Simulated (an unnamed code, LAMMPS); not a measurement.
**What do other settings change for amorphous Zn25Hg15S40 (80 atoms)?**

Density of this cell: 5.51 g/cm³. The cell holds 80 atoms: 25 Zn, 15 Hg and 40 S. Cell: a = 12.129 Å, b = 12.129 Å, c = 12.129 Å, α = 90.0°, β = 90.0°, γ = 90.0°. 80 atoms (25 Zn, 15 Hg, 40 S) placed at random at 5.51 g/cm³, melted at 2500 K for 10 ps at fixed volume with the Stillinger-Weber II-VI potential (Zhou et al., Phys. Rev. B 88, 085309 (2013)). Quenched from 2500 K to 300 K at 3 K/ps and fixed volume, held 5 ps, then minimised at fixed cell.

Geometry: as in the input.

Reference run: Kohn-Sham DFT, PBE, PAW (set soft_2), plane waves (unnamed code), cutoff 420 eV, Γ point, fermi-dirac smearing of 0.05 eV.

- r.m.s. force component: 0.2919 eV/Å
- pressure: 0.1441 GPa
- spacing of highest filled and lowest empty level: 0.0937 eV
- SCF cycles: 18
- time: 2.9 min on 8 threads of Intel Xeon Platinum 8259CL at 2.50GHz (Skylake/Cascade Lake), shared host

Variants, in no order:
A. dispersion D3(BJ)
B. functional r2SCAN (500 eV)
C. scf.n_extra_bands = 4 and scf.occupations.width = 0.01

Q: Order the variants from the smallest to the largest r.m.s. change of the forces.

A, C, B.

```tsv
variant	Δ force, r.m.s. (meV/Å)	share of r.m.s. force (%)
A. dispersion D3(BJ)	8.48	2.90
C. scf.n_extra_bands = 4 and scf.occupations.width = 0.01	20.6	7.07
B. functional r2SCAN (500 eV)	49.2	16.8
```

[Logs are printed without paths, hosts, clocks, repeated set-up lines and the standing remarks that a program may print on its own settings, such as how far it seeks lower states.]

[Hosts, paths, dates, database ids (printed as entryN), source tags and the programs' standing remarks are cut or masked in the printed files.]
